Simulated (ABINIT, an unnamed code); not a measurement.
## Sr2GaSbO6 (Fm-3m): G0W0 on several meshes in ABINIT

Aim: the GW shift of Sr2GaSbO6 (Fm-3m) against the k mesh.

Calculated with ABINIT 10.8.3; LDA and many-body steps on it, plane waves.

Most raw output is cut from this account.

## Step 1: Starting point

It takes space group Fm-3m (No. 225, cubic). Conventional cell: a = 7.977 Å, b = 7.977 Å, c = 7.977 Å, α = 90.00°, β = 90.00°, γ = 90.00°. Sr has 12 O at 2.82 Å nearest. Nearest to Ga lie 6 O at 2.00 Å. Nearest to Sb lie 6 O at 1.99 Å. Nearest to O lie 1 Sb at 1.99 Å and 1 Ga at 2.00 Å and 4 Sr at 2.82 Å. Farther neighbours and most contacts between anions are not listed.

The cell and positions are those that the Materials Project relaxed with its own functionals (PBE, PBE+U or r2SCAN), kept fixed. Spin-orbit coupling is left out unless a step names it.

## Step 2: Empty states on the mesh, 2×2×2 mesh, 280 bands

This step: ABINIT 10.8.3; DFT, LDA, plane waves, norm-conserving pseudopotentials.

The sums over transitions need many empty states on a uniform mesh; this step solves for them.

Input file run.abi:

```
acell 3*1.0 Angstrom
rprim 
  -0.000000000000 3.988719000000 3.988719000000
  3.988719000000 0.000000000000 3.988719000000
  3.988719000000 3.988719000000 0.000000000000
ntypat 4
znucl 38 31 51 8
natom 10
typat 1 1 2 3 4 4 4 4 4 4
xred 
  0.250000000000 0.250000000000 0.250000000000
  0.750000000000 0.750000000000 0.750000000000
  0.000000000000 0.000000000000 0.000000000000
  0.500000000000 0.500000000000 0.500000000000
  0.749888000000 0.250112000000 0.749888000000
  0.250112000000 0.250112000000 0.749888000000
  0.749888000000 0.749888000000 0.250112000000
  0.749888000000 0.250112000000 0.250112000000
  0.250112000000 0.749888000000 0.250112000000
  0.250112000000 0.749888000000 0.749888000000
pp_dirpath "pseudos"
pseudos "Sr.upf, Ga.upf, Sb.upf, O.upf"
ecut 45
ngkpt 2 2 2
nshiftk 1
shiftk 0 0 0
kptopt 1
chksymbreak 0
iscf -2
irdden 1
istwfk *1
nband 280
nbdbuf 24
tolwfr 1e-09
nstep 60
prtvol 0
indata_prefix "in"
outdata_prefix "out"
tmpdata_prefix "tmp"
```

Started as:

```bash
OMP_NUM_THREADS=1 mpirun -n 4 abinit run.abi > log
```

The job ended after 8.2 min (4 MPI ranks of Arm Neoverse N1, shared host; peak memory 0.6 GiB).

Numbers from this step:

```
gap                                                           : 0.5595 eV
k of the valence top                                          : 0, 0, 0
k of the conduction bottom                                    : 0, 0, 0
least direct gap                                              : 0.5595 eV
k points computed                                             : 3
lowest point of the top converged band, above the valence top : 71.4421 eV
```

On this mesh the gap is 0.559 eV.

The density comes from a self-consistent run that is not shown.

## Step 3: Screening, 2×2×2 mesh, 134 bands, screening to 114.3 eV

The RPA dielectric matrix is built and inverted for each q.

This step: RPA screening on LDA, plane waves, norm-conserving pseudopotentials.

Changes to run.abi since step 2:

```diff
@@ -28,10 +28,11 @@
 chksymbreak 0
-iscf -2
-irdden 1
 istwfk *1
-nband 280
-nbdbuf 24
-tolwfr 1e-09
-nstep 60
-prtvol 0
+occopt 1
+irdwfk 1
+optdriver 3
+nband 134
+ecuteps 4.2
+inclvkb 2
+awtr 1
+symchi 1
 indata_prefix "in"
```

Run time: 3.1 min. Hardware: 4 MPI ranks; peak memory 2.4 GiB; 12 min of CPU time.

Numbers from this step:

| Item | Value |
| --- | --- |
| ε∞ with local fields, on this mesh, along the program's q direction | 9.405 |
| the same without local fields | 10.03 |
| plasma frequency | 32.96 eV |
| plane waves in the screening matrix | 339 |

Local fields lower ε∞ by 6 %. On a Γ-centred mesh this coarse the value itself is usually too large, while a short band sum pulls it down.

## Step 4: 2×2×2

The self-energy is evaluated for the states that the input lists, and the levels follow from it, in one-shot runs by the linearised quasiparticle equation.

This step: G0W0 on LDA, plane waves, norm-conserving pseudopotentials.

Changes to run.abi since step 3:

```diff
@@ -31,8 +31,15 @@
 irdwfk 1
-optdriver 3
+optdriver 4
 nband 134
+gwcalctyp 0
+ecutsigx 45
+symsigma 1
+nkptgw 1
+kptgw 
+  0.0000000000 0.0000000000 0.0000000000
+bdgw 
+  48 53
 ecuteps 4.2
-inclvkb 2
-awtr 1
-symchi 1
+irdscr 1
+ppmodel 1
 indata_prefix "in"
```

It took 25 s on 4 MPI ranks; peak memory 2.2 GiB.

This step gave:

- G0W0 gap on the points computed: 2.428 eV
- starting gap on the mesh: 0.5595 eV
- k of the valence top: 0, 0, 0
- k of the conduction bottom: 0, 0, 0
- Z at the valence top: 0.783
- Z at the conduction bottom: 0.832
- least direct G0W0 gap on the computed points: 2.428 eV

The gap on the mesh goes from 0.56 eV to 2.43 eV, a correction of +1.87 eV.

## Step 5: Empty states on the mesh, 4×4×4 mesh, 146 bands

This step: DFT, LDA, plane waves, norm-conserving pseudopotentials.

Changes to run.abi since step 4:

```diff
@@ -23,3 +23,3 @@
 ecut 45
-ngkpt 2 2 2
+ngkpt 4 4 4
 nshiftk 1
@@ -28,18 +28,10 @@
 chksymbreak 0
+iscf -2
+irdden 1
 istwfk *1
-occopt 1
-irdwfk 1
-optdriver 4
-nband 134
-gwcalctyp 0
-ecutsigx 45
-symsigma 1
-nkptgw 1
-kptgw 
-  0.0000000000 0.0000000000 0.0000000000
-bdgw 
-  48 53
-ecuteps 4.2
-irdscr 1
-ppmodel 1
+nband 146
+nbdbuf 12
+tolwfr 1e-09
+nstep 60
+prtvol 0
 indata_prefix "in"
```

It took 7.7 min on 4 MPI ranks; peak memory 0.71 GiB; 31 min of CPU time.

Numbers from this step:

```yaml
gap: 0.5595 eV
k_of_the_valence_top: 0, 0, 0
k_of_the_conduction_bottom: 0, 0, 0
least_direct_gap: 0.5595 eV
k_points_computed: 8
lowest_point_of_the_top_converged_band_above_the_valence_top: 35.97 eV
```

On this mesh the gap is 0.559 eV.

## Step 6: Screening, 4×4×4 mesh, 134 bands, screening to 114.3 eV

This step: RPA screening on LDA, plane waves, norm-conserving pseudopotentials.

Changes to run.abi since step 5:

```diff
@@ -28,10 +28,11 @@
 chksymbreak 0
-iscf -2
-irdden 1
 istwfk *1
-nband 146
-nbdbuf 12
-tolwfr 1e-09
-nstep 60
-prtvol 0
+occopt 1
+irdwfk 1
+optdriver 3
+nband 134
+ecuteps 4.2
+inclvkb 2
+awtr 1
+symchi 1
 indata_prefix "in"
```

Wall time 20 min (4 MPI ranks); peak memory 4.7 GiB; 81 min of CPU time.

Numbers from this step:

| Quantity | Value |
| --- | --- |
| ε∞ with local fields, on this mesh, along the program's q direction | 4.895 |
| the same without local fields | 5.215 |
| plasma frequency | 32.96 eV |
| plane waves in the screening matrix | 339 |

## Step 7: 4×4×4

This step: G0W0 on LDA, plane waves, norm-conserving pseudopotentials.

Changes to run.abi since step 6:

```diff
@@ -31,8 +31,15 @@
 irdwfk 1
-optdriver 3
+optdriver 4
 nband 134
+gwcalctyp 0
+ecutsigx 45
+symsigma 1
+nkptgw 1
+kptgw 
+  0.0000000000 0.0000000000 0.0000000000
+bdgw 
+  48 53
 ecuteps 4.2
-inclvkb 2
-awtr 1
-symchi 1
+irdscr 1
+ppmodel 1
 indata_prefix "in"
```

Elapsed: 38 s, on 4 MPI ranks; peak memory 4.2 GiB.

Numbers from this step:

| Quantity | Value |
| --- | --- |
| G0W0 gap on the points computed | 2.636 eV |
| starting gap on the mesh | 0.5595 eV |
| k of the valence top | 0, 0, 0 |
| k of the conduction bottom | 0, 0, 0 |
| Z at the valence top | 0.785 |
| Z at the conduction bottom | 0.837 |
| least direct G0W0 gap on the computed points | 2.636 eV |

Against G0W0 in ABINIT (2×2×2 mesh, 134 bands, screening to 114.3 eV, Godby-Needs plasmon pole), the gap moves by +0.208 eV.

## Step 8: The runs together

Times are wall times on 4 MPI ranks of Arm Neoverse N1, shared host, good to a factor of about two. A run's time includes the screening step that it read.

```
  run   mesh  bands  screening cutoff (eV)  DFT gap (eV)  gap on the mesh (eV)  direct (eV)  ε∞ used     time
2×2×2  2×2×2    134                  114.3         0.559                 2.428        2.428     9.40  3.5 min
4×4×4  4×4×4    134                  114.3         0.559                 2.636        2.636     4.89   21 min
```

## Step 9: Summary of results

* 2×2×2: 2.428 eV
* 4×4×4: 2.636 eV
* known limits: not at the basis limit; no spin-orbit coupling; coarse k mesh

**Reading.** 4×4×4: +0.208 eV against 2×2×2. Bands and cutoff are finite, so the gap is not at the basis limit. The miss can reach some tenths of an eV and take either sign; the mesh is an error of its own. In the G0W0 runs levels were corrected at 1 k point alone, so a gap called «on the mesh» is the least over those, and an edge elsewhere would be missed. The 2×2×2 mesh is coarse for this cell, which bears on the long-range parts of exchange and screening. The many-body steps are scalar-relativistic: spin-orbit coupling is not in them.

[Paths, hosts, dates, memory and timing lines, banners, echoed tables and standing remarks are left out of the program output.]

[Logs are printed without paths, hosts, clocks, repeated set-up lines and the standing remarks that a program may print on its own settings, such as how far it seeks lower states.]

[Runs of the session that timed out or met a known fault of the program may be left out.]

[Hosts, paths, dates, database ids (printed as entryN), source tags and the programs' standing remarks are cut or masked in the printed files.]

[G0W0 gaps are taken among the corrected bands and points alone; a level outside them can change the order at an edge.]

[Where the unnamed code stands beside ABINIT at settings called matched, ABINIT's density can come from a denser mesh and the files from another edition; pairs whose starting gaps differed by over 0.03 eV were left out, so agreement reads better than it is.]
